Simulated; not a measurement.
**LiPb with a Pb vacancy: spectral function in the small cell's zone**

Wanted: the spectral function A(k,E) of LiPb with a Pb vacancy along the parent's path. Spin–orbit coupling is left out of the bands throughout.

Main program and level: unnamed code; DFT, PBEsol, plane-wave PAW, default files, scalar-relativistic.

Report form: the programs' logs are mostly left out.

## (1) The host crystal

The structure is trigonal, space group R-3m (No. 166). The conventional cell has a = 4.987 Å, b = 4.987 Å, c = 6.188 Å, α = 90.00°, β = 90.00°, γ = 120.00°. Nearest to Pb lie 8 Li at 3.06 to 3.09 Å. Li has 8 Pb at 3.06 to 3.09 Å nearest. Farther neighbours are not listed.

## (2) The host crystal

The perfect host is the reference for the supercell.

Contents of input.yaml:

```yaml
crystal:
  lattice:
    - [2.4935, 1.4396228962, 2.0626666667]
    - [-2.4935, 1.4396228962, 2.0626666667]
    - [0.0, -2.8792457924, 2.0626666667]
  atoms:
    - { symbol: Pb, position: [0.0, 0.0, 0.0] }
    - { symbol: Li, position: [0.5, 0.5, 0.5] }
kpoints:
  mp_grid: { grid: [6, 6, 6] }
scf:
  occupations: { method: fermi_dirac, width: 0.05 }
  n_extra_bands: 4
hamiltonian:
  xc: pbesol
  pseudopotentials: { kind: paw }
output:
  forces: true
  stress: true
```

Launch:

```bash
dft run input.yaml --threads 4 --pin off --max-ram 12288MiB --backend cpu --events-out ev --progress --plain --runs-dir out
```

The job ended after 0.28 s (4 threads of AMD EPYC 9R45 (Zen 5), shared host; peak memory 0.35 GiB; 0.59 s of CPU time).

This step gave:

- free energy: -11958.5574 eV
- energy at zero smearing: -11958.5531 eV
- smearing term TS: 0.008602 eV
- Fermi energy: 8.304 eV
- symmetry operations: 12
- pressure: -1.116 GPa

The run ends at a pressure of -1.12 GPa.

## (3) Relaxing the atoms

System of this step: Li8Pb7. The cell holds 15 atoms: 7 Pb and 8 Li. Cell: a = 7.084 Å, b = 7.892 Å, c = 7.892 Å, α = 66.6°, β = 90.2°, γ = 116.2°. It derives from LiPb. How the cell was made: vacancy; removed: Pb. Nearest the centre at fractional (0.625, 0.250, 0.500): Li10 at 3.06 Å, Li9 at 3.06 Å, Li13 at 3.06 Å, Li11 at 3.06 Å, Li8 at 3.06 Å, Li14 at 3.06 Å, Li12 at 3.09 Å, Li15 at 3.09 Å.

Atoms near a foreign or missing neighbour move off the ideal sites, so they are relaxed first.

Contents of input.yaml:

```yaml
crystal:
  lattice:
    - [4.987, 2.8792457924, 4.1253333334]
    - [-2.4935, -7.198114481, 2.0626666667]
    - [4.987, -5.7584915848, -2.0626666667]
  atoms:
    - { symbol: Pb, position: [0.125, 0.25, 0.5] }
    - { symbol: Pb, position: [0.375, 0.75, 0.5] }
    - { symbol: Pb, position: [0.0, 0.0, 0.0] }
    - { symbol: Pb, position: [0.25, 0.5, 0.0] }
    - { symbol: Pb, position: [0.875, 0.75, 0.5] }
    - { symbol: Pb, position: [0.5, 0.0, 0.0] }
    - { symbol: Pb, position: [0.75, 0.5, 0.0] }
    - { symbol: Li, position: [0.5625, 0.625, 0.25] }
    - { symbol: Li, position: [0.8125, 0.125, 0.25] }
    - { symbol: Li, position: [0.4375, 0.375, 0.75] }
    - { symbol: Li, position: [0.6875, 0.875, 0.75] }
    - { symbol: Li, position: [0.0625, 0.625, 0.25] }
    - { symbol: Li, position: [0.3125, 0.125, 0.25] }
    - { symbol: Li, position: [0.9375, 0.375, 0.75] }
    - { symbol: Li, position: [0.1875, 0.875, 0.75] }
kpoints:
  mp_grid: { grid: [6, 6, 4] }
scf:
  occupations: { method: fermi_dirac, width: 0.05 }
  n_extra_bands: 17
hamiltonian:
  xc: pbesol
  pseudopotentials: { kind: paw }
output:
  forces: true
relax:
  f_tol: 0.04
  max_steps: 40
```

It took 29 s on 4 threads; peak memory 2 GiB; 1.9 min of CPU time.

Step by step:

| step | energy less that of the first step (eV) | largest force component (eV/Å) |
| --- | --- | --- |
| 1 | 0.0000 | 0.1778 |
| 2 | -0.1680 | 0.1054 |
| 3 | -0.2003 | 0.0244 |

The run keeps the 2 symmetry operations that it works with, so distortions that break them were not tested.

The atoms that moved most (Å):

| atom | dx | dy | dz | length |
| --- | --- | --- | --- | --- |
| Li11 | -0.186 | -0.129 | 0.075 | 0.239 |
| Li8 | 0.186 | 0.129 | -0.075 | 0.239 |
| Pb7 | -0.157 | 0.066 | 0.144 | 0.223 |
| Pb6 | 0.157 | -0.066 | -0.144 | 0.223 |
| Li12 | -0.016 | 0.011 | -0.217 | 0.218 |
| Li15 | 0.016 | -0.011 | 0.217 | 0.218 |
| Li9 | 0.015 | -0.207 | -0.037 | 0.211 |
| Li10 | -0.015 | 0.207 | 0.037 | 0.211 |

This step gave:

```
free energy             : -83912.6068 eV
energy at zero smearing : -83912.5925 eV
smearing term TS        : 0.02857 eV
Fermi energy            : 6.857 eV
symmetry operations     : 2
```

The relaxation ends 13 meV an atom lower, with a largest force component of 0.024 eV/Å.

## (4) Unfolding onto the small cell

The supercell folds the bands of 8 small cells together. Projecting each state on the small cell's wave vectors undoes that and gives the initial-state part of what angle-resolved photoemission maps, without matrix elements.

Contents of input.yaml:

```yaml
crystal:
  lattice:
    - [4.987, 2.8792457924, 4.1253333334]
    - [-2.4935, -7.198114481, 2.0626666667]
    - [4.987, -5.7584915848, -2.0626666667]
  atoms:
    - { symbol: Pb, position: [0.125, 0.25, 0.5] }
    - { symbol: Pb, position: [0.3708361326, 0.7400857263, 0.493546016] }
    - { symbol: Pb, position: [0.0013274149, 0.0037487527, 0.0027345813] }
    - { symbol: Pb, position: [0.2486725851, 0.4962512473, -0.0027345813] }
    - { symbol: Pb, position: [0.8791638674, 0.7599142737, 0.506453984] }
    - { symbol: Pb, position: [0.490432105, -0.0195605491, 0.0311865141] }
    - { symbol: Pb, position: [0.759567895, 0.5195605491, -0.0311865141] }
    - { symbol: Li, position: [0.5677208512, 0.5953072368, 0.2672520871] }
    - { symbol: Li, position: [0.8054020496, 0.1377756876, 0.2663979413] }
    - { symbol: Li, position: [0.4445979504, 0.3622243124, 0.7336020587] }
    - { symbol: Li, position: [0.6822791488, 0.9046927632, 0.7327479129] }
    - { symbol: Li, position: [0.0307500616, 0.5985514539, 0.2653370354] }
    - { symbol: Li, position: [0.3306846797, 0.1357709905, 0.2672705904] }
    - { symbol: Li, position: [0.9193153203, 0.3642290095, 0.7327294096] }
    - { symbol: Li, position: [0.2192499384, 0.9014485461, 0.7346629646] }
kpoints:
  mp_grid: { grid: [6, 6, 4] }
scf:
  occupations: { method: fermi_dirac, width: 0.05 }
  n_extra_bands: 18
hamiltonian:
  xc: pbesol
  pseudopotentials: { kind: paw }
output:
  forces: true
  stress: true
  dos:
    projected: true
    de: 0.05
    e_range: [-30, 12]
    method: { smearing: { sigma: 0.1, scheme: gaussian } }
  eigenstates:
    kpoints:
      - [0.0, 0.0, 0.0]
      - [0.07142857, 0.03571429, -0.03571429]
      - [0.14285714, 0.07142857, -0.07142857]
      - [0.21428571, 0.10714286, -0.10714286]
      - [0.28571429, 0.14285714, -0.14285714]
      - [0.35714286, 0.17857143, -0.17857143]
      # [... 43 more points ...]
      - [0.008584, 0.487124, 0.495708]
      - [0.004292, 0.493562, 0.497854]
    e_range: [-9.0, 4.0]
    unfold: { supercell_matrix: [[2, 0, 0], [-1, 0, 2], [0, -2, 1]] }
```

Elapsed: 19 s, on 4 threads; peak memory 2 GiB; 72 s of CPU time.

Numbers from this step:

* pressure: -1.960 GPa
* zero of energy: Fermi level
* share of occupied states in no projected shell: 0.0064 of the occupied states in the window
* DOS at the Fermi level: 3.188 states/eV/cell

A(k,E), total over k along the path and E. Zero: Fermi level.

Ten even steps from '0' (0.00 eV⁻¹) to '9' (4.26 eV⁻¹), each cell a mean:
```
000000330022311001011010001000
410000179983012000122410001000
240000001100001000003320000222
023000000000010000001020000000
003200000001210000001011000000
001411100010100000000002100000
000243343343100000010001100000
000023234443000000000000200000
000001210001100000000000110000
000000000000000000000000022011
000000000000110000100000013434
000000000000010001100000000111
000000000000002212000000000000
000000000000000010000000000000
000000000000000000000000000000
000000000000000000000000000000
000000000000000000000000000000
000000022221000000000000000000
000000200001100000000000000100
000001000000110000000000000011
000010000000011000000000001100
000010000000000000000000010000
```
Columns: k along the path (Å⁻¹) from 0 to 4.93 (not evenly spaced); rows upwards: E (eV) from -8.7 to 3.7.

Peaks of A(k,E) at the labelled points: for each region the eleven nearest the zero at most, each over 6 % of that point's highest, less those above the energy where the solved bands run out; weight and spread sum the levels within three half widths or 0.3 eV, so near peaks share levels. Peaks of the spectral function, the first 40 of 74 rows:

| point | weight on | E (eV) | A (1/eV) | weight near the peak | rms spread of levels (eV) |
| --- | --- | --- | --- | --- | --- |
| Γ | total | -1.6 | 0.353 | 0.055 | 0 |
| Γ | total | -1.1 | 0.365 | 0.056 | 0 |
| Γ | total | 0.88 | 0.344 | 0.161 | 0.11 |
| Γ | total | 1.12 | 0.758 | 0.19 | 0.159 |
| Γ | total | 2.16 | 2.98 | 0.47 | 0 |
| Γ | total | 2.72 | 4.695 | 1.246 | 0.042 |
| Γ | total | 2.78 | 5.478 | 1.246 | 0.042 |
| Γ | total | 3.18 | 2.537 | 0.392 | 0 |
| Γ | total | 3.66 | 1.13 | 0.168 | 0 |
| T | total | -6 | 4.624 | 0.726 | 0 |
| T | total | -0.84 | 1.258 | 0.186 | 0 |
| T | total | -0.36 | 7.946 | 1.304 | 0.02 |
| T | total | 0.16 | 5.435 | 0.857 | 0.002 |
| T | total | 1.72 | 1.398 | 0.21 | 0 |
| T | total | 2.3 | 0.642 | 0.065 | 0 |
| T | total | 2.76 | 9.969 | 2.807 | 0.075 |
| T | total | 3.04 | 1.387 | 2.033 | 0.102 |
| T | total | 3.16 | 1.073 | 0.214 | 0.061 |
| H_2 | total | -6 | 4.599 | 0.726 | 0 |
| H_2 | total | -0.84 | 1.28 | 0.187 | 0 |
| H_2 | total | -0.36 | 7.056 | 1.292 | 0.04 |
| H_2 | total | 0.16 | 5.289 | 0.872 | 0.014 |
| H_2 | total | 1.72 | 1.38 | 0.21 | 0 |
| H_2 | total | 2.3 | 0.633 | 0.064 | 0 |
| H_2 | total | 2.76 | 9.933 | 2.803 | 0.068 |
| H_2 | total | 3.22 | 0.896 | 0.223 | 0.128 |
| H_0 | total | -6 | 4.603 | 0.726 | 0 |
| H_0 | total | -0.88 | 1.055 | 0.152 | 0 |
| H_0 | total | -0.5 | 2.376 | 1.313 | 0.076 |
| H_0 | total | -0.36 | 4.996 | 1.313 | 0.076 |
| H_0 | total | 0.14 | 5.484 | 0.887 | 0.009 |
| H_0 | total | 1.72 | 1.348 | 0.204 | 0 |
| H_0 | total | 2.3 | 0.639 | 0.065 | 0 |
| H_0 | total | 2.78 | 9.858 | 2.805 | 0.071 |
| H_0 | total | 3.22 | 0.932 | 0.236 | 0.109 |
| L | total | -7.78 | 0.633 | 0.102 | 0 |
| L | total | -3.66 | 5.682 | 0.899 | 0 |
| L | total | -0.78 | 0.385 | 0.063 | 0.05 |
| L | total | 1.04 | 0.367 | 0.056 | 0 |
| L | total | 1.38 | 0.57 | 0.088 | 0 |

The DOS has structure finer than the step of the table below, so its rows give means over 1 eV, whole bins alone (the curve runs from -18.6 to 4.42 eV). Peaks (eV: height): total -16.6: 218; Pb 6p -2.5: 6.68, -1.8: 7.60, -1.0: 6.17, 1.5: 5.05; Pb 6s -8.3: 6.07, -7.8: 4.16; Li 2s -9.7: 1.04, -2.5: 0.825, 3.3: 2.45, 4.3: 1.94; Li 2p* 3.8: 3.83, 4.3: 4.91.

* holds the states left over by the projection beside any projected weight of its own. DOS against E, zero at the Fermi level; means over each step; values in states/eV/cell:

| E (eV) | total | Pb 6p | Pb 6s | Li 2s | Li 2p* | Pb 5d |
| --- | --- | --- | --- | --- | --- | --- |
| -18 | 0 | 0 | 0 | 0 | 0 | 0 |
| -17 | 52.5 | 0.0497 | 0.0186 | 0.0386 | 0 | 52.4 |
| -16 | 17.5 | 0.0173 | 0.00553 | 0.00670 | 0 | 17.4 |
| -15 | 0 | 0 | 0 | 0 | 0 | 0 |
| -14 | 0 | 0 | 0 | 0 | 0 | 0 |
| -13 | 0 | 0 | 0 | 0 | 0 | 0 |
| -12 | 0 | 0 | 0 | 0 | 0 | 0 |
| -11 | 0 | 0 | 1.1e-5 | 8.3e-6 | 0 | 0 |
| -10 | 1.74 | 0.0985 | 1.09 | 0.549 | 0.00280 | 0.00183 |
| -9 | 4.22 | 0.437 | 3.21 | 0.549 | 0.0152 | 0.0101 |
| -8 | 5.09 | 0.612 | 4.24 | 0.215 | 0.0191 | 0.0139 |
| -7 | 2.57 | 0.280 | 2.25 | 0.0313 | 0.00741 | 0.00404 |
| -6 | 0.367 | 0.0241 | 0.336 | 0.00627 | 9.2e-4 | 2.3e-4 |
| -5 | 0 | 0 | 0 | 0 | 0 | 0 |
| -4 | 0.201 | 0.161 | 0.00152 | 0.0362 | 0.00234 | 0 |
| -3 | 4.85 | 4.00 | 0.134 | 0.627 | 0.0719 | 0.00815 |
| -2 | 7.44 | 6.31 | 0.339 | 0.597 | 0.175 | 0.0153 |
| -1 | 6.74 | 5.65 | 0.453 | 0.374 | 0.247 | 0.0153 |
| 0 | 5.05 | 4.07 | 0.446 | 0.256 | 0.271 | 0.0115 |
| 1 | 5.12 | 3.85 | 0.437 | 0.400 | 0.427 | 0.0114 |
| 2 | 5.88 | 3.99 | 0.337 | 0.737 | 0.803 | 0.0113 |
| 3 | 7.52 | 2.95 | 0.170 | 1.83 | 2.56 | 0.0119 |

Simulated valence spectra by photon energy, shown to 13 eV, since a deeper line would dwarf them at some energies; the 100 % can be that line's tail at the edge; this run's widths, added to any smearing of the DOS itself: Gaussian 0.45 eV, Lorentzian 0.2 eV. The intensity by binding energy, zero at the Fermi level; values in % of the maximum within 13 eV:

| binding energy (eV) | 21.2 eV | 100 eV | 1486.7 eV | 5950 eV |
| --- | --- | --- | --- | --- |
| -1 | 2.14 | 5.38 | 2.63 | 2.13 |
| 0 | 34.1 | 35.9 | 28.3 | 27.6 |
| 1 | 88.8 | 87.8 | 70.1 | 68.9 |
| 2 | 98.8 | 98.9 | 74.5 | 73.1 |
| 3 | 65.5 | 71.4 | 47.4 | 46.1 |
| 4 | 5.40 | 12.1 | 5.88 | 4.92 |
| 5 | 1.47 | 9.65 | 3.98 | 2.89 |
| 6 | 2.41 | 15.9 | 10.9 | 9.84 |
| 7 | 12.0 | 49.0 | 51.2 | 51.0 |
| 8 | 22.7 | 86.3 | 88.9 | 88.9 |
| 9 | 21.1 | 87.7 | 75.2 | 74.2 |
| 10 | 9.52 | 57.4 | 31.2 | 28.2 |
| 11 | 0.664 | 34.7 | 10.6 | 5.87 |
| 12 | - | 49.4 | 13.9 | 6.81 |

Maxima picked by a test of local sharpness, so broad peaks and shoulders can be missing; peaks within 0.45 eV of a curve's cut are left out. Valence peaks, by row:

| photon energy (eV) | binding energy (eV) | height (% of the maximum within 13 eV) | main shell | its share (%) |
| --- | --- | --- | --- | --- |
| 21.2 | 8.35 | 25.91 | Pb 6s | 54.01 |
| 21.2 | 1.9 | 100 | Pb 6p | 94.33 |
| 100 | 16.6 | 40953 | Pb 5d | 99.99 |
| 100 | 8.35 | 99.78 | Pb 6s | 62.11 |
| 100 | 1.9 | 100 | Pb 6p | 66.84 |
| 1487 | 16.6 | 11088 | Pb 5d | 99.98 |
| 1487 | 8.3 | 100 | Pb 6s | 87.42 |
| 1487 | 1.85 | 75.82 | Pb 6p | 85.44 |
| 1487 | 1.05 | 70.18 | Pb 6p | 82.84 |
| 5950 | 16.6 | 5086 | Pb 5d | 99.97 |
| 5950 | 8.3 | 100 | Pb 6s | 90.72 |
| 5950 | 1.85 | 74.4 | Pb 6p | 87.41 |
| 5950 | 1.05 | 68.96 | Pb 6p | 84.62 |

Window up to 4.4 eV. Shell moments, by row:

| element | shell | occupied states an atom | centre of occupied part (eV) | rms width of occupied part (eV) | centre up to the window's top (eV) | rms width up to the window's top (eV) |
| --- | --- | --- | --- | --- | --- | --- |
| Pb | 6s | 1.757 | -7.602 | 2.239 | -6.721 | 3.471 |
| Pb | 6p | 2.847 | -2.219 | 2.101 | -0.3526 | 2.778 |
| Pb | 5d | 9.99 | -16.58 | 0.4352 | -16.57 | 0.6578 |
| Li | 2s | 0.3941 | -5.315 | 3.855 | -0.3034 | 4.799 |
| Li | 2p* | 0.08522 | -1.779 | 1.939 | 2.854 | 1.758 |

The spectra weight each projected shell by its atomic cross section (Dirac–Hartree–Slater) and angular factor, for linear light with the analyser at 0° from the polarisation. Broadening, on top of any smearing of the DOS itself: a Gaussian of 0.45 eV and a Lorentzian of 0.2 eV plus 0 times the binding energy (full widths), Fermi edge at 77 K. Curves are cut 10 eV under the photon energy, above any shell that the free atom's threshold puts out of reach, or at the lower edge of the window: 11.2 eV at 21.2 eV, 18.6 eV at 100 eV, 18.6 eV at 1486.7 eV and 18.6 eV at 5950 eV. A star in tables and legends marks shells that hold the states left over by the projection (0.6 % of the filled ones), a stand-in for orbitals that the files don't project on. Dipole terms alone, which is rough above 3 keV; no background, satellites or final-state effects.

Share of each shell in the spectrum's area (%), by photon energy:

| shell | 21.2 eV | 100 eV | 1486.7 eV | 5950 eV |
| --- | --- | --- | --- | --- |
| Pb 6s | 10.9 | 0.5 | 2.7 | 5.8 |
| Pb 6p | 82.5 | 0.7 | 2.3 | 4.7 |
| Pb 5d | 0.0 | 98.5 | 94.9 | 89.4 |
| Li 2s | 6.4 | 0.3 | 0.0 | 0.0 |

Cross sections used, in Mb an electron:

| shell | 21.2 eV | 100 eV | 1486.7 eV | 5950 eV |
| --- | --- | --- | --- | --- |
| Pb 6s | 0.31 | 0.014 | 4.9e-4 | 4.6e-5 |
| Pb 6p | 0.99 | 0.014 | 2.8e-4 | 2.4e-5 |
| Pb 5d | - | 0.35 | 0.0037 | 1.5e-4 |
| Li 2s | 0.47 | 0.018 | 1.1e-5 | 1.3e-7 |

States with weight above 0.08 nearest the zero at Γ of the zone, within the window kept, -9.0 to 3.8 eV (levels that the program groups as degenerate share a row):

| E (eV) | weight, total |
| --- | --- |
| 1.12 | 0.11 |
| 2.15 | 0.47 |
| 2.70 | 0.45 |
| 2.72 | 0.10 |
| 2.78 | 0.70 |
| 3.17 | 0.39 |
| 3.66 | 0.17 |

States with weight above 0.08 nearest the zero at T of the zone, within the window kept, -9.0 to 3.8 eV (levels that the program groups as degenerate share a row):

| E (eV) | weight, total |
| --- | --- |
| -1.91 | 0.08 |
| -0.85 | 0.19 |
| -0.37 | 0.57 |
| -0.36 | 0.70 |
| 0.15 | 0.85 |
| 1.72 | 0.21 |
| 2.69 | 0.88 |
| 2.76 | 0.91 |
| 2.83 | 0.91 |
| 3.04 | 0.11 |

States with weight above 0.08 nearest the zero at H2 of the zone, within the window kept, -9.0 to 3.8 eV (levels that the program groups as degenerate share a row):

| E (eV) | weight, total |
| --- | --- |
| -1.91 | 0.08 |
| -0.85 | 0.19 |
| -0.50 | 0.10 |
| -0.38 | 0.56 |
| -0.35 | 0.63 |
| 0.12 | 0.13 |
| 0.16 | 0.74 |
| 1.71 | 0.21 |
| 2.70 | 0.88 |
| 2.76 | 0.90 |

States with weight above 0.08 nearest the zero at H0 of the zone, within the window kept, -9.0 to 3.8 eV (levels that the program groups as degenerate share a row):

| E (eV) | weight, total |
| --- | --- |
| -1.91 | 0.08 |
| -0.87 | 0.15 |
| -0.52 | 0.28 |
| -0.37 | 0.56 |
| -0.31 | 0.47 |
| 0.13 | 0.19 |
| 0.15 | 0.70 |
| 1.72 | 0.20 |
| 2.70 | 0.88 |
| 2.77 | 0.91 |

The largest force component on a free atom is 0.024 eV/Å, so the atoms are at rest for these settings too. At the Fermi level the DOS is 3.19 states/eV a cell, and on the broadened curves Pb 6p holds 81 % of the total there.

## (5) Results

| Item | Value |
| --- | --- |
| least gap of the main run, on its meshes and path | under 0.05 eV or none |
| weight of the stored levels near the edges (6 eV each way at most) held by levels of under half a state | 52 %, in 15.1 levels a point |
| strongest listed peak within 13 eV of the zero, at 1486.7 eV | 8.3 eV binding, mostly Pb 6s |
| strongest listed peak within 13 eV of the zero, at 21.2 eV | 1.9 eV binding, mostly Pb 6p |

**Reading.** In LiPb with a Pb vacancy, 17 % of the unfolded weight of the stored levels near the edges (6 eV each way at most) lies in levels of weight 0.8 or more, which follow one band of the small cell, and 52 % in levels under 0.5; close or degenerate levels can share a band's weight without a visible splitting, and the cell has no clear gap on its mesh. At 21.2 eV the valence spectrum has its highest listed peaks within 10.8 eV at 1.9 eV (Pb 6p) and 8.3 eV (Pb 6s). At 1486.7 eV the valence spectrum has its highest listed peaks within 13 eV at 1.1 eV (Pb 6p), 1.9 eV (Pb 6p) and 8.3 eV (Pb 6s), and the deeper Pb 5d line at 16.6 eV is higher still (without the spin–orbit splitting that a measurement shows). The shell named is the one with most of the intensity, cross sections included, not always the one with most states there. Semilocal functionals put filled localised shells such as Pb 5d too near the top of the filled states. Spin–orbit coupling is left out, which matters for the heavy atoms here. Point labels of the unfolded spectra are those of the small cell's ideal zone; band tables of other cells use their own zones, and a strained cell shifts the points a little. One cell of 15 atoms and one direction of each star were sampled; over many such cells the split levels would merge into broadened bands.

[Logs are printed without paths, hosts, clocks, repeated set-up lines and the standing remarks that a program may print on its own settings, such as how far it seeks lower states.]

[Hosts, paths, dates, database ids (printed as entryN), source tags and the programs' standing remarks are cut or masked in the printed files.]

[Maps of the electrostatic potential energy from the program leave out the sawtooth potential of an applied field or a dipole correction, so their vacuum need not be flat; work functions include it.]
